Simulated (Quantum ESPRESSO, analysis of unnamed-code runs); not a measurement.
Entries from a set of simulations; values are calculated unless marked as measured.

## ZnS (F-43m):H_i (+1), modes by finite differences (Quantum ESPRESSO)

The cell holds 55 atoms: 27 Zn, 27 S and 1 H. Cell: a = 11.539 Å, b = 11.539 Å, c = 11.539 Å, α = 60.0°, β = 60.0°, γ = 60.0°. It derives from ZnS. Nearest the centre at fractional (0.201, 0.535, 0.535): H55 at 0.43 Å, S10 at 0.92 Å, Zn33 at 2.47 Å, Zn29 at 2.47 Å, Zn17 at 2.48 Å, S46 at 2.87 Å, S8 at 2.87 Å, S4 at 2.88 Å. The cell carries charge +1.

| Quantity | Value |
| --- | --- |
| method | Quantum ESPRESSO plane-wave DFT, PBE, GBRV 1.5 PBE potentials; relaxation of all atoms of a defect supercell at fixed charge in a uniform background (and 2 further levels or steps) |
| program | Quantum ESPRESSO 7.5 and analysis of the unnamed code runs 0.2.0 |
| settings of one run | cutoff 612.256 eV, 359 bands, valence S: 6.0, Zn: 20.0, H: 1.0 e, potential kinds S: us, Zn: us, H: us |
| cost | 49 runs, 2.5 h in all on 4 MPI ranks of Intel Xeon Platinum 8259CL at 2.50GHz (Skylake/Cascade Lake), shared host (the runs of this entry) |
| notes | The cell carries charge +1 in a uniform background. Limits: harmonic modes at zero temperature, one cell at the zone centre, and PBE’s own bond lengths, which move frequencies by a few per cent; hydrogen in a bridge or a short hydrogen bond is strongly anharmonic, and modes on the outer displaced atoms depend on the cut. |
| atoms displaced | 8 |
| highest modes | 2625, 527 (2 modes), 311, 294 (3 modes) cm⁻¹ |
| highest mode lies on | H55, share 0.97 |

The highest mode lies at 2625 cm⁻¹, with a share of 0.97 on H55. In the relaxed cell the nearest neighbours of H55 are S10 at 1.35 Å, Zn17 at 2.60 Å and Zn33 at 2.61 Å.

[Hosts, paths, dates, database ids (printed as entryN), source tags and the programs' standing remarks are cut or masked in the printed files.]
